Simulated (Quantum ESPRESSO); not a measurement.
# LiBr (Fm-3m): phonons against volume, part 2 of 9

Aim: how the vibrations of LiBr shift with volume, and the expansion that follows.

Measurements to reproduce:
- volume expansion coefficient 149.4 1e-6/K and heat capacity C_P per formula unit 48.9 J/mol/K near room temperature (given in “High-Throughput Prediction of Finite-Temperature Properties using the Quasi-Harmonic Approximation”, 2016, arXiv:1603.06924)
- volume expansion coefficient 146.7 1e-6/K near room temperature (given in “Descriptors for thermal expansion in solids”, 2017, arXiv:1701.03966)

Quantum ESPRESSO 7.5; DFT PBE+D3(BJ), scalar-relativistic, plane waves, GBRV ultrasoft pseudopotentials.

So far. Step 2 (Probe on a coarse mesh): The start is under -1.8 GPa at this level and looks like an insulator or semiconductor on this mesh.

### 3. Relaxation

The vibrations must be taken about the equilibrium of this functional, not about the starting cell, so the structure is relaxed.

relax.in

```
 &control
    calculation='vc-relax',
    prefix='x',
    outdir='./tmp',
    pseudo_dir='./pseudo',
    tprnfor=.true.,
    tstress=.true.,
    forc_conv_thr=2.0d-05,
    etot_conv_thr=1.0d-07,
    nstep=40,
 /
 &system
    ibrav=0,
    nat=2,
    ntyp=2,
    ecutwfc=45.0,
    ecutrho=270.0,
    occupations='fixed',
    nbnd=7,
    vdw_corr='grimme-d3',
    dftd3_version=4,
    dftd3_threebody=.false.,
 /
 &electrons
    conv_thr=1.0d-11,
    mixing_beta=0.7,
    electron_maxstep=100,
 /
 &ions
 /
 &cell
    press_conv_thr=0.1,
 /
ATOMIC_SPECIES
 Li      6.9400  Li.upf
 Br     79.9040  Br.upf
CELL_PARAMETERS angstrom
     0.000000000    2.750650000    2.750650000
     2.750650000    0.000000000    2.750650000
     2.750650000    2.750650000    0.000000000
ATOMIC_POSITIONS crystal
 Li     0.000000000   0.000000000   0.000000000
 Br     0.500000000   0.500000000   0.500000000
K_POINTS automatic
 8 8 8 0 0 0
```

Command:

```bash
$ OMP_NUM_THREADS=1 mpirun -n 4 pw.x -nk 4 -in relax.in > relax.out
```

What it wrote:

```text
[banner, memory and clock lines left out]
Program PWSCF v.7.5

     Message from routine setup:
     using ibrav=0 with symmetry is DISCOURAGED, use correct ibrav instead

     G-vector sticks info

     bravais-lattice index     =            0
     lattice parameter (alat)  =       7.3510  a.u.
     unit-cell volume          =     280.8876 (a.u.)^3
     number of atoms/cell      =            2
     number of atomic types    =            2
     number of electrons       =        10.00
     number of Kohn-Sham states=            7
     kinetic-energy cutoff     =      45.0000  Ry
     charge density cutoff     =     270.0000  Ry
     scf convergence threshold =      1.0E-11
     mixing beta               =       0.7000
     number of iterations used =            8  plain     mixing
     energy convergence thresh.=      1.0E-07
     force convergence thresh. =      2.0E-05
     press convergence thresh. =      1.0E-01
     Exchange-correlation=  SLA  PW   PBX  PBC
                           (   1   4   3   4   0   0   0)
     nstep                     =           40

     celldm(1)=   7.351047  celldm(2)=   0.000000  celldm(3)=   0.000000
     celldm(4)=   0.000000  celldm(5)=   0.000000  celldm(6)=   0.000000

     crystal axes: (cart. coord. in units of alat)
               a(1) = (   0.000000   0.707107   0.707107 )
               a(2) = (   0.707107   0.000000   0.707107 )
               a(3) = (   0.707107   0.707107   0.000000 )

     reciprocal axes: (cart. coord. in units 2 pi/alat)
               b(1) = ( -0.707107  0.707107  0.707107 )
               b(2) = (  0.707107 -0.707107  0.707107 )
               b(3) = (  0.707107  0.707107 -0.707107 )

     PseudoPot. # 1 for Li read from file:
     ./pseudo/Li.upf
     Pseudo is Ultrasoft, Zval =  3.0
     Using radial grid of  751 points,  5 beta functions with:
                l(1) =   0
                l(2) =   0
                l(3) =   0
                l(4) =   1
                l(5) =   1
     Q(r) pseudized with 10 coefficients,  rinner =    1.150   1.150   1.150

     PseudoPot. # 2 for Br read from file:
     ./pseudo/Br.upf
     Pseudo is Ultrasoft + core correction, Zval =  7.0
     Using radial grid of  879 points,  6 beta functions with:
                l(1) =   0
                l(2) =   0
                l(3) =   1
                l(4) =   1
                l(5) =   2
                l(6) =   2
     Q(r) pseudized with  8 coefficients,  rinner =    1.100   1.100   1.100
                                                       1.100   1.100

     atomic species   valence    mass     pseudopotential
     Li                3.00     6.94000     Li( 1.00)
     Br                7.00    79.90400     Br( 1.00)

     48 Sym. Ops., with inversion, found

   Cartesian axes

     site n.     atom                  positions (alat units)
         1        Li     tau(   1) = (   0.0000000   0.0000000   0.0000000  )
         2        Br     tau(   2) = (   0.7071068   0.7071068   0.7071068  )

     DFT-D3 Dispersion Correction (no 3-body):
       Reference C6 values for interpolation:

         atom   Coordination number   C6
         Li         0.000          2326.89
         Li         0.987           170.64
         Br         0.000           334.26
         Br         0.997           338.48

       Values used:

         atom   Coordination number  R0_AB[au]  C6      C8
         Li         6.101            3.303    170.64  12899.87
         Br         5.785            3.181    338.48  21401.43

         Molecular C6 ( Ry / a.u.^6 ) =       941.93

     number of k points=    29
                       cart. coord. in units 2pi/alat
        k(    1) = (   0.0000000   0.0000000   0.0000000), wk =   0.0039062
        k(    2) = (   0.0883883   0.0883883  -0.0883883), wk =   0.0312500
        k(    3) = (   0.1767767   0.1767767  -0.1767767), wk =   0.0312500
        k(    4) = (   0.2651650   0.2651650  -0.2651650), wk =   0.0312500
        k(    5) = (  -0.3535534  -0.3535534   0.3535534), wk =   0.0156250
        k(    6) = (   0.1767767   0.0000000   0.0000000), wk =   0.0234375
        k(    7) = (   0.2651650   0.0883883  -0.0883883), wk =   0.0937500
        k(    8) = (   0.3535534   0.1767767  -0.1767767), wk =   0.0937500
        k(    9) = (  -0.2651650  -0.4419417   0.4419417), wk =   0.0937500
        k(   10) = (  -0.1767767  -0.3535534   0.3535534), wk =   0.0937500
        k(   11) = (  -0.0883883  -0.2651650   0.2651650), wk =   0.0937500
        k(   12) = (   0.0000000  -0.1767767   0.1767767), wk =   0.0468750
        k(   13) = (   0.3535534   0.0000000   0.0000000), wk =   0.0234375
        k(   14) = (   0.4419417   0.0883883  -0.0883883), wk =   0.0937500
        k(   15) = (  -0.1767767  -0.5303301   0.5303301), wk =   0.0937500
        k(   16) = (  -0.0883883  -0.4419417   0.4419417), wk =   0.0937500
[...]
Dense  grid:    20995 G-vectors     FFT dimensions: (  40,  40,  40)

     Smooth grid:    11575 G-vectors     FFT dimensions: (  32,  32,  32)

     Initial potential from superposition of free atoms

     starting charge       9.5492, renormalised to      10.0000
     Starting wfcs are    9 randomized atomic wfcs

     per-process dynamical memory:    29.8 Mb

     Self-consistent Calculation

     iteration #  1     ecut=    45.00 Ry     beta= 0.70
     Davidson diagonalization with overlap
     ethr =  1.00E-02,  avg # of iterations =  3.3

     Threshold (ethr) on eigenvalues was too large:
     Diagonalizing with lowered threshold

     Davidson diagonalization with overlap
     ethr =  1.71E-04,  avg # of iterations =  3.9

     total energy              =     -61.58050367 Ry
     estimated scf accuracy    <       0.01798001 Ry

     iteration #  2     ecut=    45.00 Ry     beta= 0.70
     Davidson diagonalization with overlap
     ethr =  1.80E-04,  avg # of iterations =  2.0

     total energy              =     -61.58138844 Ry
     estimated scf accuracy    <       0.00080073 Ry

     iteration #  3     ecut=    45.00 Ry     beta= 0.70
     Davidson diagonalization with overlap
     ethr =  8.01E-06,  avg # of iterations =  5.7

     total energy              =     -61.58164033 Ry
     estimated scf accuracy    <       0.00001234 Ry

     iteration #  4     ecut=    45.00 Ry     beta= 0.70
     Davidson diagonalization with overlap
     ethr =  1.23E-07,  avg # of iterations =  5.3

     total energy              =     -61.58165317 Ry
     estimated scf accuracy    <       0.00000132 Ry

     iteration #  5     ecut=    45.00 Ry     beta= 0.70
     Davidson diagonalization with overlap
[...]
1        Li     tau(   1) = (   0.0000000   0.0000000  -0.0000000  )
         2        Br     tau(   2) = (   0.6913703   0.6913703   0.6913703  )

     DFT-D3 Dispersion Correction (no 3-body):
       Reference C6 values for interpolation:

         atom   Coordination number   C6
         Li         0.000          2326.89
         Li         0.987           170.64
         Br         0.000           334.26
         Br         0.997           338.48

       Values used:

         atom   Coordination number  R0_AB[au]  C6      C8
         Li         6.527            3.303    170.64  12899.87
         Br         6.106            3.181    338.48  21401.43

         Molecular C6 ( Ry / a.u.^6 ) =       941.93

     number of k points=    29
                       cart. coord. in units 2pi/alat
[...]
k(   22) = (   0.3616007   0.1808004   0.0000000), wk =   0.0937500
        k(   23) = (  -0.2712005  -0.4520009   0.6328013), wk =   0.1875000
        k(   24) = (  -0.1808004  -0.3616007   0.5424011), wk =   0.0937500
        k(   25) = (  -0.1808004  -0.5424011   0.7232014), wk =   0.0937500
        k(   26) = (  -0.0904002  -0.4520009   0.6328013), wk =   0.1875000
        k(   27) = (   0.0000000  -0.3616007   0.5424011), wk =   0.0937500
        k(   28) = (  -0.7232014   0.1808004   0.0000000), wk =   0.0468750
        k(   29) = (  -0.7232014   0.3616007  -0.0000000), wk =   0.0234375

     Dense  grid:    19603 G-vectors     FFT dimensions: (  40,  40,  40)

     Smooth grid:    10777 G-vectors     FFT dimensions: (  32,  32,  32)

     Initial potential from superposition of free atoms

     starting charge       9.5492, renormalised to      10.0000
     Starting wfcs are    9 randomized atomic wfcs

     per-process dynamical memory:    45.9 Mb

     Self-consistent Calculation

[...]
c_bands:  1 eigenvalues not converged
     c_bands:  1 eigenvalues not converged
     c_bands:  1 eigenvalues not converged
     c_bands:  1 eigenvalues not converged
[...]
total energy              =     -61.58283539 Ry
[...]
iteration #  5     ecut=    45.00 Ry     beta= 0.70
     Davidson diagonalization with overlap
     ethr =  2.11E-08,  avg # of iterations =  3.3

     total energy              =     -61.58283610 Ry
     estimated scf accuracy    <       0.00000029 Ry

     iteration #  6     ecut=    45.00 Ry     beta= 0.70
     Davidson diagonalization with overlap
     ethr =  2.86E-09,  avg # of iterations =  3.0

     total energy              =     -61.58283618 Ry
     estimated scf accuracy    <       0.00000006 Ry

     iteration #  7     ecut=    45.00 Ry     beta= 0.70
     Davidson diagonalization with overlap
     ethr =  5.91E-10,  avg # of iterations =  2.2

     total energy              =     -61.58283619 Ry
     estimated scf accuracy    <          1.0E-10 Ry

     iteration #  8     ecut=    45.00 Ry     beta= 0.70
     Davidson diagonalization with overlap
     ethr =  1.02E-12,  avg # of iterations =  8.9

     total energy              =     -61.58283619 Ry
     estimated scf accuracy    <          8.1E-11 Ry

     iteration #  9     ecut=    45.00 Ry     beta= 0.70
     Davidson diagonalization with overlap
     ethr =  8.09E-13,  avg # of iterations =  2.4

     total energy              =     -61.58283619 Ry
     estimated scf accuracy    <          4.8E-10 Ry

     iteration # 10     ecut=    45.00 Ry     beta= 0.70
     Davidson diagonalization with overlap
     ethr =  8.09E-13,  avg # of iterations =  2.1

     total energy              =     -61.58283619 Ry
     estimated scf accuracy    <          4.3E-12 Ry

     iteration # 11     ecut=    45.00 Ry     beta= 0.70
     Davidson diagonalization with overlap
     ethr =  1.00E-13,  avg # of iterations =  1.6

     total energy              =     -61.58283619 Ry
     estimated scf accuracy    <          1.2E-12 Ry

     iteration # 12     ecut=    45.00 Ry     beta= 0.70
     Davidson diagonalization with overlap
     ethr =  1.00E-13,  avg # of iterations =  1.0

     End of self-consistent calculation

          k = 0.0000 0.0000 0.0000 (  1363 PWs)   bands (ev):

[...]
k = 0.0904 0.0904-0.0904 (  1345 PWs)   bands (ev):

[...]
k = 0.1808 0.1808-0.1808 (  1345 PWs)   bands (ev):

[...]
k = 0.2712 0.2712-0.2712 (  1344 PWs)   bands (ev):

[...]
k = 0.1808-0.0000 0.0000 (  1335 PWs)   bands (ev):

[...]
k = 0.2712 0.0904-0.0904 (  1344 PWs)   bands (ev):

[...]
k = 0.3616 0.1808-0.1808 (  1339 PWs)   bands (ev):

[...]
k =-0.0904-0.2712 0.2712 (  1342 PWs)   bands (ev):

[...]
k = 0.0000-0.1808 0.1808 (  1349 PWs)   bands (ev):

[...]
k = 0.3616-0.0000 0.0000 (  1331 PWs)   bands (ev):

[...]
k = 0.4520 0.0904-0.0904 (  1334 PWs)   bands (ev):

[...]
k =-0.1808-0.5424 0.5424 (  1340 PWs)   bands (ev):

[...]
k =-0.0904-0.4520 0.4520 (  1335 PWs)   bands (ev):

[...]
k = 0.0000-0.3616 0.3616 (  1340 PWs)   bands (ev):

[...]
k = 0.5424-0.0000 0.0000 (  1339 PWs)   bands (ev):

[...]
k =-0.0904-0.6328 0.6328 (  1335 PWs)   bands (ev):

[...]
k = 0.0000-0.5424 0.5424 (  1334 PWs)   bands (ev):

[...]
k =-0.7232 0.0000-0.0000 (  1338 PWs)   bands (ev):

[...]
k = 0.3616 0.1808 0.0000 (  1341 PWs)   bands (ev):

   -41.6644 -10.6582   0.5414   1.5886   2.2064  10.0998  10.8303

          k =-0.2712-0.4520 0.6328 (  1337 PWs)   bands (ev):

   -41.6640 -10.4828  -0.0261   1.1998   2.0217   9.9502  10.6122

          k =-0.1808-0.3616 0.5424 (  1324 PWs)   bands (ev):

   -41.6639 -10.4062  -0.2736   1.0948   1.9171   9.7684  10.5786

          k =-0.1808-0.5424 0.7232 (  1339 PWs)   bands (ev):

   -41.6639 -10.4026  -0.1144   1.1245   1.5886   9.7566  10.6403

          k =-0.0904-0.4520 0.6328 (  1338 PWs)   bands (ev):

   -41.6637 -10.3241  -0.1009   0.6101   1.5363   9.9163  11.4515

          k = 0.0000-0.3616 0.5424 (  1336 PWs)   bands (ev):

   -41.6638 -10.3589   0.1233   0.4072   1.7390  10.1300  11.1786

          k =-0.7232 0.1808 0.0000 (  1334 PWs)   bands (ev):

   -41.6636 -10.2870  -0.3831   0.9491   1.3298   9.4830  10.4072

          k =-0.7232 0.3616-0.0000 (  1348 PWs)   bands (ev):

   -41.6636 -10.2902   0.2088   0.2088   1.3324  10.8465  11.3153

     highest occupied, lowest unoccupied level (ev):     2.6015    7.8487

!    total energy              =     -61.58283619 Ry
     estimated scf accuracy    <          4.6E-14 Ry

     The total energy is the sum of the following terms:
     one-electron contribution =      -7.58773813 Ry
     hartree contribution      =       6.35132336 Ry
     xc contribution           =     -29.64422027 Ry
     ewald contribution        =     -30.66436920 Ry
     DFT-D3 Dispersion         =      -0.03783195 Ry

     convergence has been achieved in  12 iterations

     Forces acting on atoms (cartesian axes, Ry/au):

     atom    1 type  1   force =     0.00000000   -0.00000000   -0.00000000
     atom    2 type  2   force =     0.00000000   -0.00000000   -0.00000000

     Total force =     0.000000     Total SCF correction =     0.000000

     Computing stress (Cartesian axis) and pressure

          total   stress  (Ry/bohr**3)                   (kbar)     P=       -0.05
  -0.00000034   0.00000000   0.00000000           -0.05        0.00        0.00
   0.00000000  -0.00000034  -0.00000000            0.00       -0.05       -0.00
   0.00000000  -0.00000000  -0.00000034            0.00       -0.00       -0.05

     XML data file, charge density, pseudopotentials, collected wavefunctions
```

It took 16 s on 4 MPI ranks of Intel Xeon Platinum 8488C (Sapphire Rapids), shared host; 63 s of CPU time.

Relaxation path:

```tsv
step	energy less that of the first step (eV)	largest force (eV/Å)	volume (Å³)
1	0.0000	0.0000	41.62
2	-0.0041	0.0000	41.24
3	-0.0091	0.0000	40.67
4	-0.0143	0.0000	39.83
5	-0.0163	0.0000	38.83
6	-0.0163	0.0000	38.91
7	-0.0163	0.0000	38.91
8	-0.0161	0.0000	38.91
```

```tsv
conventional cell, symmetrised	before	after	change
a (Å)	5.501	5.379	-2.2 %
b (Å)	5.501	5.379	-2.2 %
c (Å)	5.501	5.379	-2.2 %
volume (Å³/atom)	20.81	19.45	-6.5 %
```

The relaxed structure:

```cif
data_structure
_symmetry_space_group_name_H-M 'P 1'
_symmetry_Int_Tables_number 1
_cell_length_a 3.8034
_cell_length_b 3.8034
_cell_length_c 3.8034
_cell_angle_alpha 60.000
_cell_angle_beta 60.000
_cell_angle_gamma 60.000
_cell_volume 38.91
loop_
_atom_site_label
_atom_site_type_symbol
_atom_site_fract_x
_atom_site_fract_y
_atom_site_fract_z
_atom_site_occupancy
Li1 Li 0.00000 0.00000 0.00000 1
Br2 Br 0.50000 0.50000 0.50000 1
```

Numbers from this step:

| Property | Result |
| --- | --- |
| volume per atom | 19.45 Å³ |
| pressure | -0.005 GPa |
| gap on the k-mesh | 5.247 eV |

After the last step pw.x solved the final cell once more on a basis chosen for it, which moves the energy without moving the atoms.

(Part 2 of 9 ends here.)

[Logs are printed without paths, hosts, clocks, repeated set-up lines and the standing remarks that a program may print on its own settings, such as how far it seeks lower states.]

[Hosts, paths, dates, database ids (printed as entryN), source tags and the programs' standing remarks are cut or masked in the printed files.]

[A step with changed settings may run another functional than the one named; its input shows which.]

[Of the runs on displaced cells, only some may be shown.]
